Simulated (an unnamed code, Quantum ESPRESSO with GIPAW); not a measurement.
# NH4F: reducing one 1H shielding tensor by hand

A GIPAW calculation (PBEsol, plane-wave PAW, Quantum ESPRESSO with GIPAW in a patched development version; no macroscopic shape term) gives this shielding tensor, in ppm and Cartesian axes, for one H site of NH4F (atom 5; bound to N, H bond to F at 1.65 Å; site symmetry m):

```
      5.929        0.000        0.000
      0.000       33.467       -9.415
      0.000       -9.436        9.547
```

The cell is the P6_3mc form of a database entry, atoms relaxed, static and at 0 K.

Shifts follow from reference lines fitted to measured solids with this functional and these files. 1H: δ = (29.71 − σ) / 1.204, zero at TMS, fitted to 11 measured values, from Ca(BH4)2, Ca(OH)2, CsH2PO4, LiBH4, LiH, MgH2, NaH, NaOH and NH4H2PO4, with a scatter of 0.61 ppm r.m.s., with σ taken with the shape term of a sphere (5.0 ppm here). Kinds of site that fitted badly were split off after the misses were seen, so the scatter is that of the points kept.

**Task.** Find the isotropic shielding, the principal values, span and skew, and the reduced anisotropy and asymmetry, and turn them into shifts.

1. The isotropic value is a third of the trace: (5.929 + 33.467 + 9.547) / 3 = 16.31 ppm.

2. Line positions depend to first order on the symmetric part alone, (σ + σᵀ)/2. The antisymmetric part, at most 0.01 ppm here, drops out. Less the isotropic value, the symmetric part is

```
    -10.385        0.000        0.000
      0.000       17.153       -9.426
      0.000       -9.426       -6.767
```

3. For this traceless matrix D, let p = tr(D²)/6 = 104.3 and q = det(D)/2 = 1064. With φ = arccos(q / p^(3/2)) / 3 = 0.57°, the eigenvalues are 2√p cos(φ + 120°·m): 20.42, -10.03 and -10.39. So σ11 = 5.93, σ22 = 6.28 and σ33 = 36.73 ppm.

4. Span Ω = σ33 − σ11 = 30.81 ppm. Skew κ = 3(σ_iso − σ22)/Ω = 0.98.

5. In the Haeberlen order, zz is the value farthest from σ_iso (36.73), yy the nearest (6.28). The reduced anisotropy is σ_zz − σ_iso = 20.42 ppm and η = (σ_yy − σ_xx)/(σ_zz − σ_iso) = 0.02.

6. On the shift scale δ = (29.71 − σ − 4.96) / 1.204: δ_iso = 7.01 ppm, δ11 = 15.63, δ22 = 15.34, δ33 = -9.95 ppm. From the shielding alone, a static powder pattern of a rigid site has its edges at δ11 and δ33 and its peak at δ22; dipolar couplings among these abundant spins would blur it. The line's scatter, 0.61 ppm, is the least error to expect on δ_iso. The slope was fitted to isotropic values, so its use on principal values is an assumption. The sphere's term is a rough estimate taken as isotropic; its anisotropy can move the principal values by a few ppm, most in hexagonal and trigonal cells, where this build's susceptibility is unreliable.

Wall times in the study that this comes from, which may hold more runs than are used here (PBEsol, H4NF, 12 atoms, k-mesh 4×4×2, cutoff 55 Ry), all on 8 MPI ranks of Arm Neoverse V2, shared host:

| program | run | wall time |
| --- | --- | --- |
| Quantum ESPRESSO's pw.x | SCF | 4.8 s |
| Quantum ESPRESSO's gipaw.x | NMR shieldings | 33 s |

Each time is that of one step. Some steps read the files of earlier runs, which need not all be listed here.

[Banner, clock, file and message-heading lines were taken out of the pw.x and gipaw.x logs.]

[Logs are printed without paths, hosts, clocks, repeated set-up lines and the standing remarks that a program may print on its own settings, such as how far it seeks lower states.]

[Hosts, paths, dates, database ids (printed as entryN), source tags and the programs' standing remarks are cut or masked in the printed files.]

[This study's Quantum ESPRESSO runs used a patched development version (8.0dev).]
